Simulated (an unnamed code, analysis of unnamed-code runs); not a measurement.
# Charge state −1 of V_Li (site 2) in Li9S3N (Pm-3m)

How does the lattice of Li9S3N (Pm-3m) respond to V_Li (site 2) at charge −1, and which states lie at the filling edge? The model is a cell of 104 host atoms with 1 Li taken out.

Calculated with the unnamed code; plane-wave PAW DFT, PBEsol; relaxation and single points of a defect supercell at fixed charge in a uniform background.

## Step 1: The structure

The cell holds 103 atoms: 71 Li, 24 S and 8 N. Its edges and angles: a = 10.909 Å, b = 10.909 Å, c = 10.909 Å, α = 90.0°, β = 90.0°, γ = 90.0°. It derives from Li9S3N (space group Pm-3m). Nearest the centre at fractional (0.750, 0.750, 0.750): Li97 at 2.67 Å, Li98 at 2.67 Å, Li99 at 2.67 Å, Li93 at 2.67 Å, Li92 at 2.67 Å, Li94 at 2.67 Å, Li95 at 2.67 Å, Li96 at 2.67 Å. The cell carries charge −1.

Screening for the image-charge correction: ε∞ = 4.54, ε0 = 11.18, from a response run on this crystal (DFPT, PBEsol) at that run's own cell.

The cell's shortest repeat is 10.9 Å.

## Step 2: Relaxation, PBEsol

Random displacements of about 0.05 Å break the site symmetry at the start, so that the relaxation can reach a distorted minimum if there is one. Forces are taken at the zone centre alone. The cell holds 1 electron more than the neutral one, with a uniform background that keeps it neutral on the whole.

The input, qm1.relax_smeared/input.yaml:

```yaml
crystal:
  lattice:
    - [5.45472802, 0.0, 0.0]
    - [0.0, 5.45472802, 0.0]
    - [0.0, 0.0, 5.45472802]
  atoms:
    - { symbol: Li, position: [0.78303726, 0.21696274, 0.78303726] }
    - { symbol: Li, position: [0.21696274, 0.21696274, 0.21696274] }
    - { symbol: Li, position: [0.78303726, 0.78303726, 0.78303726] }
    - { symbol: Li, position: [0.21696274, 0.78303726, 0.21696274] }
    - { symbol: Li, position: [0.78303726, 0.21696274, 0.21696274] }
    - { symbol: Li, position: [0.78303726, 0.78303726, 0.21696274] }
    - { symbol: Li, position: [0.5, 0.5, 0.5] }
    - { symbol: Li, position: [0.21696274, 0.78303726, 0.78303726] }
    - { symbol: Li, position: [0.21696274, 0.21696274, 0.78303726] }
    - { symbol: S, position: [0.5, 0.5, 0.0] }
    - { symbol: S, position: [0.0, 0.5, 0.5] }
    - { symbol: S, position: [0.5, 0.0, 0.5] }
    - { symbol: "N", position: [0.0, 0.0, 0.0] }
  supercell: [2, 2, 2]
  defects: [{ vacancy: 97 }]
total_charge: -1
basis:
  ecutwfc: 420
  xc_grid: 2
hamiltonian:
  xc: pbesol
kpoints:
  mp_grid: { grid: [1, 1, 1] }
scf:
  occupations: { method: fermi_dirac, width: 0.01 }
  max_iter: 100
output:
  forces: true
  charged_corrections: { epsilon: 4.54, static_epsilon: 11.18 }
relax:
  f_tol: 0.01
  max_steps: 80
  random_displacement: { amplitude: 0.05, seed: 4064 }
checkpoint:
  write: "../qm1.relax_smeared.run"
  compress: false
  write_wavefunctions: true
  write_every: 100000
```

Command:

```console
dft run input.yaml --threads 4 --pin off --max-ram 7536MiB --backend cpu --events-out ev --progress --plain --runs-dir out
```

Numbers of over 12 decimals in the logs are rounded to 6 here.

What it wrote:

```text
[... repeated set-up lines and file paths are left out, and long positions are rounded to six places ...]
Engine: dft, aarch64-unknown-linux-gnu
Pseudopotentials: kind: paw
Pseudopotential: Li, paw, valence charge 3, recommended cutoff 420 eV (normal), Li.paw
Pseudopotential: S, paw, valence charge 6, recommended cutoff 420 eV (normal), S.paw
Pseudopotential: N, paw, valence charge 5, recommended cutoff 420 eV (normal), N.paw
Functional definition: PBEsol
  exchange = pbesol_x
  correlation = pbesol_c
Crystal: 103 atoms, lattice volume = 1298.402 Å³
Basis set: ecut = 420 eV, 25413 PW (Γ), exchange–correlation on 150×150×150 points (8 copies of the dense FFT grid, shifted against one another)
Bands: 302, of which v1, the nominal top of the filled ones, is band 199 counted from 1 (198 counted from 0)
Symmetry: 1 space group operations
k-points: 1
Non-local potential: Li, projectors of the file, l = 0: 3, l = 1: 2, l = 2: 1
Non-local potential: S, projectors of the file, l = 0: 2, l = 1: 2, l = 2: 2
Non-local potential: N, projectors of the file, l = 0: 2, l = 1: 2, l = 2: 1
PAW form: soft (Blöchl's): semilocal exchange-correlation on the pseudo side does not see the compensation charge
PAW frozen core: S, regenerated for the run's functional, and the local potential with it (the file was generated under x = pbe(κ = 0.804, μ = 0.219515), c = pbe(β = 0.066725))
PAW frozen core: N, regenerated for the run's functional, and the local potential with it (the file was generated under x = pbe(κ = 0.804, μ = 0.219515), c = pbe(β = 0.066725))
PAW one-centre angular grid: Li, 110 points (default); XC on 64 Gauss nodes
PAW one-centre angular grid: S, 110 points (default); XC on 64 Gauss nodes
PAW one-centre angular grid: N, 110 points (default); XC on 64 Gauss nodes
Initial density: superposition of atomic densities (neutral atoms scaled as one to the charged cell's electrons: chi_scale 0, normalization atom), corrected by the library's trained network
Initial wavefunctions: pseudopotential atomic-orbital guess
Functional: x = pbesol(κ = 0.804, μ = 0.123457), c = pbesol(β = 0.046)
SCF iter   1: F=—  HF=-38782.380625 eV  |F-HF|=—  |Δ(HF+E_count)|=         —  Δρ=7.00e-3  dr2=7.01e-1  ethr=1.77e-3  ⟨swp⟩=7.0  Hψ=1443  notcnv=0  defer=72
preconditioner: auto → Resta (q_TF=auto, 2.240 Å⁻¹)  ε∞=3.6  [insulator: Δε(μ)=2.143 eV  Ē_g=10.319 eV  σ=0.010 eV  W_gap=1.00  n_scr=250 (ndim 8)  ℏωp=16.5 eV  f_vac=0.001  D(μ)=0.00/eV (n_scr^D=0)  ε∞_Penn≈3.6]
SCF iter   2: F=—  HF=-38782.165083 eV  |F-HF|=—  |Δ(HF+E_count)|=   2.16e-1  Δρ=2.82e-3  dr2=1.18e-1  ethr=1.76e-4  ⟨swp⟩=2.0  Hψ=376  notcnv=0  defer=96
SCF iter   3: F=—  HF=-38782.132944 eV  |F-HF|=—  |Δ(HF+E_count)|=   3.21e-2  Δρ=4.78e-4  dr2=3.50e-3  ethr=2.97e-5  ⟨swp⟩=2.0  Hψ=329  notcnv=0  defer=99
SCF iter   4: F=—  HF=-38782.132833 eV  |F-HF|=—  |Δ(HF+E_count)|=   1.11e-4  Δρ=9.06e-5  dr2=2.31e-4  ethr=8.80e-7  ⟨swp⟩=2.0  Hψ=331  notcnv=0  defer=99
SCF iter   5: F=—  HF=-38782.132309 eV  |F-HF|=—  |Δ(HF+E_count)|=   5.24e-4  Δρ=2.32e-5  dr2=1.02e-5  ethr=5.79e-8  ⟨swp⟩=2.0  Hψ=395  notcnv=0  defer=99
SCF iter   6: F=-38782.132314 eV  HF=-38782.132314 eV  |F-HF|=2.18e-7  |Δ(HF+E_count)|=   4.90e-6  Δρ=5.90e-6  dr2=7.27e-7  ethr=6.28e-10  ⟨swp⟩=4.0  Hψ=797  notcnv=0
SCF 1 converged in 6 iterations: F = -38782.132314 eV  dr2 = 7.27e-7
  greatest PAW one-centre occupation: 1.000 electrons in one spin orbital (limit 2), on the Li atom at site 2 (counted from 0), in its partial waves of l = 0
relax step   1: F+E_penalty+E_count = -38782.13231447 eV  Δ(F+E_penalty+E_count) = +0.000e0 eV  max|allowed force component| = 7.577e-1 eV/Å  Δτ_max = 0.0000 Å  (6 SCF iters, dr2 threshold 2.50e-6 eV, accepted)
[... the SCF cycles and remarks between the steps are left out from here to the last step ...]
relax step   2: F+E_penalty+E_count = -38782.89857407 eV  Δ(F+E_penalty+E_count) = -7.663e-1 eV  max|allowed force component| = 2.881e-1 eV/Å  Δτ_max = 0.1314 Å  (6 SCF iters, dr2 threshold 3.59e-5 eV, accepted)
relax step   3: F+E_penalty+E_count = -38783.07213570 eV  Δ(F+E_penalty+E_count) = -1.736e-1 eV  max|allowed force component| = 4.232e-2 eV/Å  Δτ_max = 0.0880 Å  (6 SCF iters, dr2 threshold 5.19e-6 eV, accepted)
relax step   4: F+E_penalty+E_count = -38783.07461776 eV  Δ(F+E_penalty+E_count) = -2.482e-3 eV  max|allowed force component| = 1.397e-3 eV/Å  Δτ_max = 0.0121 Å  (6 SCF iters, dr2 threshold 1.12e-7 eV, accepted)
iter 1 solved again at ethr=9.52e-12 eV; its pass at ethr=3.10e-3 eV (dr2=3.79e-8 eV) is discarded
SCF iter   1: F=—  HF=-38783.074620 eV  |F-HF|=—  |Δ(HF+E_count)|=         —  Δρ=2.41e-6  dr2=4.02e-8  ethr=9.52e-12  ⟨swp⟩=2.0  Hψ=1016  notcnv=0  defer=99
iter 2 did not close the SCF: its close was put off for the readings that it lacked (scf_convergence_deferred on its scf_iter line)
SCF iter   2: F=-38783.074618 eV  HF=-38783.074618 eV  |F-HF|=6.07e-9  |Δ(HF+E_count)|=   2.56e-6  Δρ=9.80e-7  dr2=8.22e-9  ethr=9.52e-12  ⟨swp⟩=3.0  Hψ=577  notcnv=0  defer=99
iter 3 did not close the SCF: its close was put off for the readings that it lacked (scf_convergence_deferred on its scf_iter line)
SCF iter   3: F=-38783.074618 eV  HF=-38783.074618 eV  |F-HF|=3.31e-9  |Δ(HF+E_count)|=   4.66e-9  Δρ=6.51e-7  dr2=3.52e-9  ethr=2.07e-12  ⟨swp⟩=1.0  Hψ=203  notcnv=0  defer=99
iter 4 did not close the SCF: its close was put off for the readings that it lacked (scf_convergence_deferred on its scf_iter line)
SCF iter   4: F=-38783.074618 eV  HF=-38783.074618 eV  |F-HF|=1.89e-10  |Δ(HF+E_count)|=   4.07e-9  Δρ=1.61e-7  dr2=2.90e-10  ethr=1.00e-12  ⟨swp⟩=2.0  Hψ=402  notcnv=0  defer=99
iter 5 did not close the SCF: its close was put off for the readings that it lacked (scf_convergence_deferred on its scf_iter line)
SCF iter   5: F=-38783.074618 eV  HF=-38783.074618 eV  |F-HF|=0.00e0  |Δ(HF+E_count)|=  2.40e-10  Δρ=2.98e-8  dr2=8.04e-12  ethr=1.00e-12  ⟨swp⟩=1.0  Hψ=203  notcnv=0  defer=99
SCF iter   6: F=-38783.074618 eV  HF=-38783.074618 eV  |F-HF|=7.28e-12  |Δ(HF+E_count)|=    0.00e0  Δρ=1.74e-8  dr2=2.24e-12  ethr=1.00e-12  ⟨swp⟩=1.0  Hψ=509  notcnv=0
SCF 5 converged in 6 iterations: F = -38783.074618 eV  dr2 = 2.24e-12
relax step   5: F+E_penalty+E_count = -38783.07461776 eV  Δ(F+E_penalty+E_count) = -6.403e-10 eV  max|allowed force component| = 1.397e-3 eV/Å  Δτ_max = 0.0000 Å  (6 SCF iters, accepted)
NSCF: frozen V_eff on 1 k-points
the band table was solved once a step of the walk had ended and its energy, with any forces and stress, was formed, with the checks that follow a solve (1294 applications of the Hamiltonian). They found nothing against the state; [...]
SCF converged after 6 iterations
Free energy (F): -38783.074618 eV
Harris-Foulkes:  -38783.074618 eV  (|F-HF|=7.28e-12)
Internal energy: -38783.074618 eV  (E = F + TS)
E sigma→0 (E₀):  -38783.074618 eV
Fermi energy:    4.809923 eV
--- Per-component energies (eV) ---
  E_band       = -5884.901589
  E_kinetic    = 5243.358134
  E_local      = -12725.698565  (includes V_loc(G=0)·N_el)
  E_nonlocal   = -1301.492762
  E_hartree    = 3882.213505
  E_xc         = -3598.397484
  E_vxc        = -3764.916369  (∫ρ·V_xc dr)
  E_paw        = -16391.388382  (= ΣΔE_a)
  E_vpaw       = -1100.580976  (= ΣTr[D̂ρ^β])
  E_aug_tail   = 0.001948  (compensation charges beyond the density's cutoff)
  E_ewald      = -13893.382584
  E_core_change = 1.711574  (= ΣΔE_core)
  E_smearing   = -0.000000  (= −TS)
  E_closure    = -0.000000  (closes the sum)
  E_deformation_potential = -13.917275  (in the stress; not in F)
  Σ components = -38783.074618   (vs F -38783.074618, Δ=0.00e0)
--- Forces (eV/Å), atoms counted from 1 ---
  atom   1  Li     0.00019271    -0.00049254     0.00044592
  atom   2  Li     0.00017016    -0.00026819    -0.00056789
  [... 47 atoms left out ...]
  atom  50  S      0.00048952    -0.00035588    -0.00019204
  [... 41 atoms left out ...]
  atom  92  Li    -0.00013242    -0.00038687     0.00015369
  atom  93  Li    -0.00060887    -0.00104804    -0.00042119
  atom  94  Li     0.00008576     0.00008165    -0.00009763
  atom  95  Li    -0.00009056    -0.00002442     0.00010750
  atom  96  Li    -0.00008994    -0.00048564    -0.00021895
  atom  97  Li     0.00027312     0.00038900    -0.00022247
  atom  98  Li    -0.00060189     0.00026651     0.00027568
  atom  99  Li    -0.00040696    -0.00017861     0.00009998
  [... 2 atoms left out ...]
  atom 102  S      0.00014249    -0.00067501     0.00002551
  [... 1 atom left out ...]
  max |Σ_I F_I| component: 4.89e-6 eV/Å
--- Charged-cell corrections in eV (Makov–Payne, q = -1.000 e, ε = 11.180) ---
  F (periodic)     = -38783.074618  (uncorrected; the corrections below are reported, never added to it)
  E_corr1          = +0.167487  (monopole, q²α_M/2εL)
  F Makov-Payne    = -38782.907131  (F + E_corr1; no measured alignment; for a localised charge, not one spread in a band: unchecked)
  no potential alignment in this run, which stands beside a crystal: run the host's input off dft write-host-input, and read the two finished runs by dft place-levels (neither reads a slab, a wire or a sheet, whose cell leaves a vacuum)
--- Band table (eV) ---
  k-point 0: bands = ["-41.6825", "-41.6320", "-41.6320", "-41.6319", [... 294 left out ...] "11.2664", "11.2715", "11.2719", "11.2721"]
--- Relaxed structure (5 steps of the walk, 5 accepted, 0 SCFs on fresh bases) ---
  F+E_penalty+E_count = -38783.07461776 eV   max|allowed force component| = 1.397e-3 eV/Å
  atoms:
    - { symbol: Li, position: [0.391617, 0.107859, 0.391833] }
    - { symbol: Li, position: [0.107902, 0.107868, 0.108249] }
    [... 47 atoms left out ...]
    - { symbol: S, position: [0.008518, 0.749706, 0.750043] }
    [... 41 atoms left out ...]
    - { symbol: Li, position: [0.884646, 0.614867, 0.884906] }
    - { symbol: Li, position: [0.614943, 0.614922, 0.615179] }
    - { symbol: Li, position: [0.884651, 0.884594, 0.884932] }
    - { symbol: Li, position: [0.614909, 0.884574, 0.615142] }
    - { symbol: Li, position: [0.884629, 0.614861, 0.615165] }
    - { symbol: Li, position: [0.884626, 0.884563, 0.615171] }
    - { symbol: Li, position: [0.614949, 0.884542, 0.884900] }
    - { symbol: Li, position: [0.614944, 0.614842, 0.884923] }
    [... 2 atoms left out ...]
    - { symbol: S, position: [0.749761, 0.490980, 0.750036] }
    [... 1 atom left out ...]
```

Run time: 37 s. Hardware: 4 threads of Arm Neoverse V2, shared host; peak memory 1.5 GiB.

The steps of the relaxation:

```
step  energy less that of the first step (eV)  largest force component (eV/Å)
   1                                   0.0000                          0.7577
   2                                  -0.7663                          0.2881
   3                                  -0.9398                          0.0423
   4                                  -0.9423                          0.0014
   5                                  -0.9423                          0.0014
```

The atoms that moved most (Å, from the sites as typed, ahead of the random displacement, the mean shift of all atoms taken out):

```
atom      dx      dy      dz  length
Li93   0.073   0.073   0.073   0.127
Li98   0.073  -0.073  -0.073   0.126
Li96  -0.073   0.073   0.073   0.126
Li99   0.073   0.073  -0.072   0.126
Li97  -0.073  -0.073   0.073   0.126
Li92  -0.072   0.073  -0.073   0.126
Li95   0.073  -0.073   0.072   0.126
Li94  -0.072  -0.072  -0.072   0.125
```

The largest force component ends at 0.0014 eV/Å, within the tolerance of 0.01 eV/Å. The energy fell by 0.94 eV, counted from the randomly displaced start.

Neighbours of the ideal centre at the end:

```
atom  distance (Å)
Li97         2.545
Li94         2.546
Li98         2.548
Li95         2.548
Li96         2.548
Li92         2.549
Li93         2.551
Li99         2.552
```

(Continued in part 2 of 2.)

[Logs are printed without paths, hosts, clocks, repeated set-up lines and the standing remarks that a program may print on its own settings, such as how far it seeks lower states.]

[Hosts, paths, dates, database ids (printed as entryN), source tags and the programs' standing remarks are cut or masked in the printed files.]

[A defect's name tells the site on which it was built; relaxed atoms can leave that site.]

[For some hosts the program warned that the k-mesh of the response run may be too coarse for force constants and the static dielectric constant; such warnings are not shown here.]
